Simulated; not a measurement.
**How settings change the result for liquid Al2O3 at 3000 K (175 atoms)**

One fixed geometry of liquid Al2O3 at 3000 K (175 atoms) is solved on a ladder of settings. A setting counts as converged where the r.m.s. difference of forces stays under 1 % of the r.m.s. force.

Method: Kohn-Sham DFT, PBE, PAW (set soft_2), plane waves.

## 1. The structure

The cell holds 175 atoms: 70 Al and 105 O. Its edges and angles: a = 12.870 Å, b = 12.870 Å, c = 12.870 Å, α = 90.0°, β = 90.0°, γ = 90.0°. 175 atoms (70 Al, 105 O) placed at random at 2.78 g/cm³, melted at 4500 K for 20 ps at fixed volume with the Morse and Coulomb pair potential with partial charges (Pedone, Malavasi, Menziani, Cormack and Segre, J. Phys. Chem. B 110, 11780 (2006)). Snapshot at the end of a hold of 20 ps at 3000 K and fixed volume. The starting density is a measured one.

What the set-up can't give: The starting topology of bonds comes from the classical model, and needn't be the one that DFT or experiment would give. Only the Γ point is sampled, in a cell whose shortest periodic width is 13 Å.

## 2. Plane-wave single point

This run is the reference for what follows, at a cutoff of 420 eV.

Contents of input.yaml:

```yaml
crystal:
  lattice:
    - [12.8697, 0.0, 0.0]
    - [0.0, 12.8697, 0.0]
    - [0.0, 0.0, 12.8697]
  atoms:
    - { symbol: Al, position: [0.89715, 0.00659, 0.15402] }
    - { symbol: Al, position: [0.05226, 0.05136, 0.93965] }
    - { symbol: Al, position: [0.81807, 0.94595, 0.97491] }
    - { symbol: Al, position: [0.68714, 0.13259, 0.1316] }
    - { symbol: Al, position: [0.57735, 0.60449, 0.13052] }
    - { symbol: Al, position: [0.14237, 0.64315, 0.46493] }
    - { symbol: Al, position: [0.8348, 0.96097, 0.41284] }
    - { symbol: Al, position: [0.73962, 0.33526, 0.30479] }
    - { symbol: Al, position: [0.44132, 0.55706, 0.65066] }
    - { symbol: Al, position: [0.71729, 0.48053, 0.94408] }
    - { symbol: Al, position: [0.34481, 0.37449, 0.04256] }
    - { symbol: Al, position: [0.02786, 0.80972, 0.03624] }
    - { symbol: Al, position: [0.07902, 0.91236, 0.72649] }
    - { symbol: Al, position: [0.96685, 0.51944, 0.55704] }
    - { symbol: Al, position: [0.98527, 0.7692, 0.51484] }
    - { symbol: Al, position: [0.3845, 0.59017, 0.42891] }
    - { symbol: Al, position: [0.74286, 0.59006, 0.33082] }
    - { symbol: Al, position: [0.07105, 0.91604, 0.37761] }
    - { symbol: Al, position: [0.56442, 0.3882, 0.48849] }
    - { symbol: Al, position: [0.7838, 0.81871, 0.72799] }
    - { symbol: Al, position: [0.81662, 0.25185, 0.58837] }
    - { symbol: Al, position: [0.03683, 0.10274, 0.53918] }
    - { symbol: Al, position: [0.58079, 0.73234, 0.73055] }
    - { symbol: Al, position: [0.26448, 0.27779, 0.83121] }
    - { symbol: Al, position: [0.43036, 0.14822, 0.46804] }
    - { symbol: Al, position: [0.30603, 0.90185, 0.29935] }
    - { symbol: Al, position: [0.53348, 0.99847, 0.7251] }
    - { symbol: Al, position: [0.71299, 0.6518, 0.83035] }
    - { symbol: Al, position: [0.20885, 0.72266, 0.59322] }
    - { symbol: Al, position: [0.84446, 0.24651, 0.78459] }
    - { symbol: Al, position: [0.59148, 0.98227, 0.4631] }
    - { symbol: Al, position: [0.67213, 0.11074, 0.92619] }
    [... 137 atom lines left out ...]
    - { symbol: O, position: [0.97424, 0.92975, 0.96107] }
    - { symbol: O, position: [0.20327, 0.9589, 0.68538] }
    - { symbol: O, position: [0.63362, 0.05577, 0.64096] }
    - { symbol: O, position: [0.83477, 0.49418, 0.60839] }
    - { symbol: O, position: [0.5486, 0.35247, 0.79793] }
    - { symbol: O, position: [0.51033, 0.05331, 0.41766] }
kpoints:
  mp_grid: { grid: [1, 1, 1] }
hamiltonian:
  xc: pbe
scf:
  occupations: { method: fermi_dirac, width: 0.025 }
output:
  forces: true
  stress: true
  populations: true
  dos:
    method: { smearing: { sigma: 0.15 } }
    de: 0.1
    projected: { site_lists: { Al: [Al], O: [O] } }
  eigenvalues: true
  write_density: true
  write_potential: true
  volumetric_format: npy
```

Command:

```
> dft run input.yaml --threads 4 --pin off --max-ram 8192MiB --backend cpu --events-out ev --progress --plain --runs-dir out
```

Numbers of over 12 decimals in the logs are rounded to 6 here.

The log of the run:

```text
Engine: dft, aarch64-unknown-linux-gnu
Pseudopotentials: kind: paw
Pseudopotential: Al, paw, valence charge 3, recommended cutoff 420 eV (normal), Al.paw
Pseudopotential: O, paw, valence charge 6, recommended cutoff 420 eV (normal), O.paw
[... 5 lines on functional and potentials left out ...]
Crystal: 175 atoms, lattice volume = 2131.598 Å³
Basis set: ecut = 420 eV, 41851 PW (Γ), exchange–correlation on 180×180×180 points (8 copies of the dense FFT grid, shifted against one another)
Bands: 595, of which v1, the nominal top of the filled ones, is band 420 counted from 1 (419 counted from 0)
Symmetry: 1 space group operations
Space group: P1 (ITA 1), of the structure as read, at distance tolerance 1.3e-4 Å
k-points: 1
[... 5 lines on functional and potentials left out ...]
Initial density: superposition of atomic densities (neutral atoms: chi_scale 0, normalization atom), corrected by the library's trained network
Initial wavefunctions: pseudopotential atomic-orbital guess
Functional: x = pbe(κ = 0.804, μ = 0.219515), c = pbe(β = 0.066725)
SCF iter   1: F=—  HF=-97328.687289 eV  |F-HF|=—  |Δ(HF+E_count)|=         —  Δρ=4.33e-3  dr2=7.52e-1  ethr=1.77e-3  ⟨swp⟩=6.0  Hψ=2671  notcnv=0  defer=67
preconditioner: auto → Resta (q_TF=auto, 2.336 Å⁻¹)  ε∞=3.7  [insulator: Δε(μ)=1.132 eV  Ē_g=14.260 eV  σ=0.025 eV  W_gap=1.00  n_scr=460 (ndim 8)  ℏωp=23.3 eV  f_vac=0.065  D(μ)=0.00/eV (n_scr^D=0)  ε∞_Penn≈3.7]
SCF iter   2: F=—  HF=-97328.566374 eV  |F-HF|=—  |Δ(HF+E_count)|=   1.21e-1  Δρ=2.47e-3  dr2=2.14e-1  ethr=8.95e-5  ⟨swp⟩=3.0  Hψ=1089  notcnv=0  defer=170
SCF iter   3: F=—  HF=-97328.544748 eV  |F-HF|=—  |Δ(HF+E_count)|=   2.16e-2  Δρ=1.51e-3  dr2=7.97e-2  ethr=2.55e-5  ⟨swp⟩=2.0  Hψ=829  notcnv=0  defer=170
SCF iter   4: F=—  HF=-97328.534124 eV  |F-HF|=—  |Δ(HF+E_count)|=   1.06e-2  Δρ=6.62e-4  dr2=1.08e-2  ethr=9.48e-6  ⟨swp⟩=2.0  Hψ=779  notcnv=0  defer=170
SCF iter   5: F=—  HF=-97328.534293 eV  |F-HF|=—  |Δ(HF+E_count)|=   1.69e-4  Δρ=4.24e-4  dr2=4.21e-3  ethr=1.29e-6  ⟨swp⟩=2.0  Hψ=776  notcnv=0  defer=170
SCF iter   6: F=—  HF=-97328.534627 eV  |F-HF|=—  |Δ(HF+E_count)|=   3.34e-4  Δρ=1.82e-4  dr2=7.47e-4  ethr=5.01e-7  ⟨swp⟩=2.0  Hψ=991  notcnv=0  defer=170
SCF iter   7: F=—  HF=-97328.534768 eV  |F-HF|=—  |Δ(HF+E_count)|=   1.41e-4  Δρ=5.11e-5  dr2=9.23e-5  ethr=8.90e-8  ⟨swp⟩=2.0  Hψ=840  notcnv=0  defer=170
SCF iter   8: F=—  HF=-97328.534981 eV  |F-HF|=—  |Δ(HF+E_count)|=   2.13e-4  Δρ=3.59e-5  dr2=2.80e-5  ethr=1.10e-8  ⟨swp⟩=2.0  Hψ=844  notcnv=0  defer=170
SCF iter   9: F=—  HF=-97328.534993 eV  |F-HF|=—  |Δ(HF+E_count)|=   1.20e-5  Δρ=1.24e-5  dr2=3.96e-6  ethr=3.34e-9  ⟨swp⟩=2.0  Hψ=838  notcnv=0  defer=170
SCF iter  10: F=—  HF=-97328.534997 eV  |F-HF|=—  |Δ(HF+E_count)|=   3.47e-6  Δρ=5.43e-6  dr2=7.38e-7  ethr=4.72e-10  ⟨swp⟩=2.0  Hψ=763  notcnv=0  defer=170
SCF iter  11: F=—  HF=-97328.534997 eV  |F-HF|=—  |Δ(HF+E_count)|=   6.16e-7  Δρ=3.94e-6  dr2=3.20e-7  ethr=8.78e-11  ⟨swp⟩=2.0  Hψ=841  notcnv=0  defer=170
SCF iter  12: F=-97328.534997 eV  HF=-97328.534997 eV  |F-HF|=1.55e-8  |Δ(HF+E_count)|=   9.08e-8  Δρ=1.10e-6  dr2=3.12e-8  ethr=1.19e-11  ⟨swp⟩=17.0  Hψ=5048  notcnv=0
SCF 1 converged in 12 iterations: F = -97328.534997 eV  dr2 = 3.12e-8
  greatest PAW one-centre occupation: 0.884 electrons in one spin orbital (limit 2), on the O atom at site 146 (counted from 0), in its partial waves of l = 0
SCF converged after 12 iterations
Free energy (F): -97328.534997 eV
Harris-Foulkes:  -97328.534997 eV  (|F-HF|=1.55e-8)
Internal energy: -97328.534997 eV  (E = F + TS)
E sigma→0 (E₀):  -97328.534997 eV
Entropy (-TS):   -0.000000 eV (-0.000 meV/atom)
Fermi energy:    5.436516 eV
--- Per-component energies (eV) ---
  E_band       = -1999.734993
  E_kinetic    = 20445.560708
  E_local      = -53430.423344  (includes V_loc(G=0)·N_el)
  E_nonlocal   = 5755.520791
  E_hartree    = 20675.789053
  E_xc         = -10624.535020
  E_vxc        = -12034.879075  (∫ρ·V_xc dr)
  E_paw        = -49388.113253  (= ΣΔE_a)
  E_vpaw       = -4087.342868  (= ΣTr[D̂ρ^β])
  E_aug_tail   = 0.263057  (compensation charges beyond the density's cutoff)
  E_ewald      = -30762.596989
  E_smearing   = -0.000000  (= −TS)
  E_closure    = 0.000000  (closes the sum)
  Σ components = -97328.534997   (vs F -97328.534997, Δ=0.00e0)
--- Forces (eV/Å), atoms counted from 1 ---
  atom   1  Al     3.17660462     3.82401695    -3.23059858
  atom   2  Al    -1.53029563     0.09511112     7.38835291
  atom   3  Al     3.15324001     3.28280388    -3.63946495
  atom   4  Al     0.26159061    -0.53954645     1.34578163
  atom   5  Al    -2.71929217     2.20899307    -3.19837086
  atom   6  Al     0.78995355    -3.10388471    -3.75272016
  atom   7  Al     6.50975072     0.66796473    -2.83150172
  atom   8  Al    -4.10909640     5.68326890     0.62305224
  atom   9  Al     2.67244506     1.07003749    -0.42269550
  atom  10  Al    -6.06559247     0.33940910    -1.68630931
  atom  11  Al     2.77055687     1.48375171    -1.39988023
  atom  12  Al     0.49425005     0.72663250    -5.11397877
  atom  13  Al     6.62875852     2.86608035     0.04077646
  atom  14  Al     1.86789487    -1.27813655    -3.21930766
[...]
atom 174  O      6.90432296     1.20357502     8.41507887
  atom 175  O     -5.43799148     5.59625096    -2.31859461
  max |Σ_I F_I| component: 1.08e-4 eV/Å
--- Stress (GPa, compression-positive) ---
        9.484121      -0.267151       0.746314
       -0.267145       6.956371      -1.429278
        0.746305      -1.429288       7.981743
  P = ⅓ Tr σ = 8.1407 GPa (81.407 kbar)
--- Band table (eV) ---
  k-point 0: bands = ["-17.1775", "-16.5075", "-16.3044", "-15.9367", [... 579 levels ...], "14.5939", "14.6387", "14.6630", "14.7238", "14.7404", "14.7754", "14.8063", "14.8523", "14.8791", "14.8873", "14.9184", "14.9333"]
--- Löwdin populations: 175 sites ---
  site symbol       q [e]
     0     Al      1.6784
     1     Al      1.6327
     2     Al      1.7511
[...]
174      O      6.8901
  spilling = 0.009047 (of n_electrons = 840.000000)
```

Wall time 75 s (4 threads of Arm Neoverse V2, shared host); peak memory 3.2 GiB; 4.9 min of CPU time.

Read from the output:

| Property | Result |
| --- | --- |
| free energy | -97328.5350 eV |
| free energy per atom | -556.1631 eV/atom |
| SCF cycles | 12 |
| pressure | 8.141 GPa |
| r.m.s. force component | 3.121 eV/Å |
| longest force | 15.62 eV/Å |
| Fermi energy | 5.437 eV |
| gap (highest filled to lowest empty level) | 0.8319 eV |
| spilling of the projection | 0.009047 |

The r.m.s. force component of 3.1 eV/Å and the pressure of 8.1 GPa set the scale for the differences below.

(Continued in part 2 of 3.)

[Logs are printed without paths, hosts, clocks, repeated set-up lines and the standing remarks that a program may print on its own settings, such as how far it seeks lower states.]

[Hosts, paths, dates, database ids (printed as entryN), source tags and the programs' standing remarks are cut or masked in the printed files.]
